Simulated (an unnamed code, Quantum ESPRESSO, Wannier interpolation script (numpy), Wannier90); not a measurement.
# Do two codes agree on the Hall response of FeCo?, part 2 of 2

The same cell of FeCo goes through two programs. Which numbers are robust?

unnamed code, and Quantum ESPRESSO with Wannier90; PBE, plane waves, spinors with spin–orbit coupling; Wannier interpolation.

So far, Hall vector (S/cm): step 4 (sums over the zone) -144.

**8. Wannier90**

Level of this step: PBE plane-wave DFT on spinors with spin-orbit coupling, PseudoDojo norm-conserving fully relativistic potentials; Wannier functions (Wannier90).

The subspace is chosen for smoothness across the zone with the frozen states kept; with no localisation steps the functions are the projections of the trial orbitals on that subspace.

w.win

```
num_wann = 36
num_bands = 74
exclude_bands = 1-16
dis_win_max = 68.37
dis_froz_max = 21.41
dis_num_iter = 100
dis_conv_tol = 1e-7
dis_mix_ratio = 0.8
num_iter = 0
conv_tol = 1e-6
conv_window = 4
num_print_cycles = 50
guiding_centres = true
spinors = true
spn_formatted = true
write_u_matrices = true
begin projections
f=0.500000,0.500000,0.500000:s;p;d
f=0.000000,0.000000,0.000000:s;p;d
end projections
begin unit_cell_cart
ang
 2.85700000 0.00000000 0.00000000
 0.00000000 2.85700000 0.00000000
 0.00000000 0.00000000 2.85700000
end unit_cell_cart
begin atoms_frac
Fe 0.50000000 0.50000000 0.50000000
Co 0.00000000 0.00000000 0.00000000
end atoms_frac
mp_grid = 5 5 5
begin kpoints
 0.0000000000 0.0000000000 0.0000000000
 0.0000000000 0.0000000000 0.2000000000
 0.0000000000 0.0000000000 0.4000000000
 ... (the rest of the uniform mesh)
end kpoints
```

On the command line:

```console
OMP_NUM_THREADS=1 mpirun -n 8 wannier90.x w > wannier90.out
```

What it wrote:

```text
[excerpt: banners, tables of k-points and intermediate centres left out]
                                    SYSTEM
                                    ------
                              Lattice Vectors (Ang)
                    a_1     2.857000   0.000000   0.000000
                    a_2     0.000000   2.857000   0.000000
                    a_3     0.000000   0.000000   2.857000
                   Unit Cell Volume:      23.32012  (Ang^3)
                        Reciprocal-Space Vectors (Ang^-1)
                    b_1     2.199225   0.000000   0.000000
[...]
 All done: wannier90 exiting
```

Read from the output:

| Item | Value |
| --- | --- |
| gauge-invariant spread | 19.67 Å² |
| diagonal spread | 3.08e-6 Å² |
| off-diagonal spread | 16.38 Å² |
| total spread | 36.05 Å² |

Interpolated by postw90 (geninterp) along a path through the zone, the model misses the run's bands near the Fermi energy by 8.3 meV r.m.s. (85 meV at most).

**9. Interpolation on dense meshes**

The same sums are made on Wannier90's model.

A script takes Wannier90's subspace and gauge as they are, with no iterations of its own, and reads the exact spin matrices. Pairs of states closer than 0.02 eV are damped in the spin and orbital sums (the key broadening serves the optics alone). Meshes are rounded to multiples of the Wannier mesh, and the results are averaged over the point group, which imposes its zeros and equalities. The key l_leaves_out drops the listed p shells from the orbital operator. Vectors are given as (σ_yz, σ_zx, σ_xy). The axis is that of the majority spin, which the programs print as a positive magnetization (up less down electrons); the magnetic moment of electrons points against their spin, so papers that count along it give the other sign.

berry.in

```
seed = w
model = wannier90
reduce_mesh = true
fermi_energy = 18.41455
temperature = 300
threads = 8
electrons = 17
moments = 1.658 1.658 1.658  1.052 1.052 1.052
meshes = 35 35 35  75 75 75  110 110 110
outer_window = 9.12 68.37
frozen_window = 9.12 21.41
l_leaves_out = 2 5  # p shells of the metals
broadening = 0.2
plane = -0.5 -0.0 -0.5  1 0 0  0 0 1
plane_points = 61
node_window = 0.2
node_mesh = 14
```

On the command line:

```console
python berry.py berry.in
```

What it wrote:

```text
Wannier interpolation of Berry-phase quantities

 bands 74, functions 36, k-points 125 (5 5 5), neighbours 6
 states in the outer window: 64 to 73; frozen: 20 to 24
 subspace: Omega_I = 19.6681 A^2 [...]; least singular value of the projections 2.53e-01; [...]; share on the trial orbitals 0.9804
 total spread 36.0490 A^2
   n      centre (A)                     spread (A^2)
   1    1.4285    1.4285    1.4285     1.6651
   2    1.4285    1.4285    1.4285     1.6877
   3    1.4285    1.4285    1.4285     1.5966
   4    1.4285    1.4285    1.4285     1.6213
   5    1.4285    1.4285    1.4285     1.5966
   6    1.4285    1.4285    1.4285     1.6212
[...]
sums are averaged over 12 operations of the point group (6 with time reversal)
 Fermi level of the model for 17 electrons at 300 K: 18.4167 eV (+2 meV from the typed one)
 model ready after 11 s

 anomalous Hall conductivity at the Fermi level (S/cm)
   mesh            T = 0: yz          zx          xy    |  T: yz          zx          xy       seconds   points summed
   35   35   35       -122.8      -122.8      -122.8  |      -131.1      -131.1      -131.1      15.1     42875
   75   75   75       -138.2      -138.2      -138.2  |      -130.1      -130.1      -130.1      15.2     43000
  110  110  110       -145.8      -145.8      -145.8  |      -141.6      -141.6      -141.6      44.4    128000
 mesh 35 35 35: spin Hall z:xy x:yz y:zx     446.1     446.1     446.1; orbital    1651.2    1651.2    1651.2; Nernst  -0.117  -0.117  -0.117
 mesh 75 75 75: spin Hall z:xy x:yz y:zx     389.3     389.3     389.3; orbital    1637.4    1637.4    1637.4; Nernst  -0.187  -0.187  -0.187
 mesh 110 110 110: spin Hall z:xy x:yz y:zx     419.4     419.4     419.4; orbital    1650.7    1650.7    1650.7; Nernst  -0.146  -0.146  -0.146
 largest part removed by the averaging on the shifted mesh 35 35 35 (noise of model and mesh): ahc 14, shc 90, ohc 37

 at the Fermi level, T = 300 K: states below 17.000, density of states 1.258 /eV a cell
 anomalous Nernst conductivity yz zx xy (A/(m K)):    -0.146    -0.146    -0.146
 plasma energies xx yy zz (eV):    6.287    6.287    6.287
 spin moment of the model (muB):    2.663    2.663    2.663
 orbital moment about the atoms (muB):   0.0844   0.0844   0.0844
 spin Hall conductivity ((hbar/e) S/cm); rows current, columns field
   x         0.0     -188.5      188.5
           229.2       29.5      419.4
          -229.2     -419.4      -29.5
   y       -29.5     -229.2     -419.4
           188.5        0.0     -188.5
           419.4      229.2       29.5
   z        29.5      419.4      229.2
          -419.4      -29.5     -229.2
          -188.5      188.5        0.0
 orbital (atom-centred) Hall conductivity ((hbar/e) S/cm); rows current, columns field
   x         0.0      -10.7       10.7
            -1.3       -0.2     1650.7
             1.3    -1650.7        0.2
   y         0.2        1.3    -1650.7
            10.7        0.0      -10.7
          1650.7       -1.3       -0.2
   z        -0.2     1650.7       -1.3
         -1650.7        0.2        1.3
           -10.7       10.7        0.0
[...]
curvature map on 61 x 61 points: largest |Omega| x y z (A^2)       43.4        4.2       43.4

 touching points of neighbouring bands within 0.2 eV: 12 found (5 s; the search isn't exhaustive)
    k (fractional)              lower band  E-EF (eV)  Chern number
  -0.1031   0.0000  -0.3092       19       0.200 line or unresolved
   0.0000  -0.1031  -0.3092       19       0.200 line or unresolved
  -0.1031  -0.3092   0.0000       19       0.200 line or unresolved
   0.0000  -0.3092  -0.1031       19       0.200 line or unresolved
  -0.3092   0.0000  -0.1031       19       0.200 line or unresolved
  -0.3092  -0.1031   0.0000       19       0.200 line or unresolved
   0.3578   0.0617   0.0617       19       0.109 line or unresolved
   0.0617   0.3578   0.0617       19       0.109 line or unresolved
   0.0617   0.0617   0.3578       19       0.109 line or unresolved
  -0.0092   0.0096   0.4427       20      -0.181       +1
   0.4427  -0.0092   0.0096       20      -0.181       +1
  -0.0092   0.4427   0.0096       20      -0.181       +1

 done after 99 s
```

The job ended after 99 s (8 threads; peak memory 0.61 GiB; 11 min of CPU time).

The model follows the run's bands within 1.5 eV of the Fermi energy to 8.3 meV r.m.s. and 85 meV at worst, inside the 50 and 400 meV that were set as limits.

On the meshes from coarse to fine the Hall conductivity along the spin axis at 300 K reads -227, -225 and -245 S/cm. The last step changes it by about 8 %.

**10. The two chains compared**

Potentials: norm-conserving in the unnamed code, norm-conserving in Quantum ESPRESSO (the same PseudoDojo files). Cutoffs 1040 and 1115.7 eV, self-consistent meshes 7×7×7 and 7×7×7, smearing 0.05 and 0.05 eV.

```
                                              quantity   unnamed  Quantum ESPRESSO
          Hall conductivity along the spin axis (S/cm)      -250              -245
     Nernst conductivity along the spin axis (A/(m K))     -0.26             -0.25
miss along the path near the Fermi energy, r.m.s. (eV)  0.005352            0.0083
```

The runs together, line yz. The anomalous Hall conductivity, yz by shift of the Fermi energy, zero at the neutral filling:

```
shift of the Fermi energy (eV)  unnamed (S/cm)  Quantum ESPRESSO (S/cm)
                         -1.50            448                      448
                         -1.40            7.9                      1.3
                         -1.35          -20.4                    -26.8
                         -1.25           -276                     -254
                         -1.20           -359                     -349
                         -1.10           -376                     -368
                         -1.00           -283                     -232
                         -0.95           -199                     -166
                         -0.85          -71.1                    -77.5
                         -0.75           -183                     -183
                         -0.70           -142                     -143
                         -0.60          -85.9                      -92
                         -0.55          -79.4                    -83.8
                         -0.45          -75.3                    -66.6
                         -0.35          -69.7                    -65.5
                         -0.30          -81.3                    -80.1
                         -0.20           -154                     -147
                         -0.10           -145                     -141
                         -0.05           -150                     -146
                          0.00           -144                     -142
                          0.05           -130                     -127
                          0.10            -98                    -99.2
                          0.20           29.1                     26.4
                          0.30          -58.3                    -65.4
                          0.35           -214                     -204
                          0.45           -472                     -453
                          0.55           -401                     -406
                          0.60           -316                     -311
                          0.70          -97.4                     63.6
                          0.75           13.1                     99.6
                          0.85           91.2                     84.6
                          0.95            103                     80.2
                          1.00           24.2                     -6.6
                          1.10           -203                     -214
                          1.20           -123                     -175
                          1.25          -32.8                    -68.1
                          1.35            -23                    -10.3
                          1.40          -21.3                     16.3
                          1.50          -31.6                      -32
```

**11. A check by hand**

The volume an atom is 11.66 Å³, and its cube root, d = 2.27 Å, serves as a length scale. One conductance quantum over that length gives (e²/h)/d = 3.874×10⁻⁵ S / 2.27×10⁻⁸ cm = 1707 S/cm. The computed -245 S/cm is -0.14 of that. For a sample with a resistivity of 50 μΩ cm (σ = 2×10⁴ S/cm, a value assumed for the example) the Hall angle would be -245/20000 = -1.2 %.

**12. What came out**

| Quantity | Value |
| --- | --- |
| Hall conductivity along the spin axis, the unnamed code | -250 S/cm |
| Hall conductivity along the spin axis, Quantum ESPRESSO | -245 S/cm |

What this shows: The Hall conductivities, -250 and -245, differ by 2 % of the larger, which lies inside the last mesh step of the sums (20), so no difference between the programs is shown. A shift of the Fermi energy by ±0.1 eV moves the largest component of the unnamed-code model between -150 and -98 S/cm. Leaving out the off-diagonal position elements (the tight-binding limit) moves the Hall vector by 1.8 %. The Nernst value follows the slope of the Hall curve: the Mott formula on that slope gives -0.25 A/(m K) against -0.26 from the full integral. Over the scan the two curves (yz) lie furthest apart at a shift of 0.70 eV (-97.4 against 63.6), which is 33 % of the larger curve's peak. Both models are summed by one script on like meshes, so this tests the states and the Wannier functions, not the sum. The spin operators differ too: projected for the unnamed code, exact for Quantum ESPRESSO. postw90, at 0 K, on coarse meshes and at the typed Fermi energy, gives a Hall vector of (-140, -140, -140) S/cm on 25×25×25; sums at 0 K on such meshes scatter, so these are rough checks. The self-consistent runs give net moments of 4.55 and 4.56 μB a cell. No headline spin Hall value is taken, since the listed components don't have their spin along these moments. Only the intrinsic part is computed; wherever there are carriers, scattering adds side-jump and skew parts of either sign. The typed magnetic state was kept; it was not shown to be the lowest, and a real sample may order otherwise.

[Logs and program files are shortened in this print: banners, set-up blocks, solver, clock and traceback lines can be left out without a mark of their own.]

[Logs are printed without paths, hosts, clocks, repeated set-up lines and the standing remarks that a program may print on its own settings, such as how far it seeks lower states.]

[Hosts, paths, dates, database ids (printed as entryN), source tags and the programs' standing remarks are cut or masked in the printed files.]

[Where a cell is said to come from a database of computed structures, the database is the Materials Project.]

[Lattice constants of own cells that a recipe calls measured were typed without a cited source.]

[This study's Quantum ESPRESSO runs used version 7.5.]
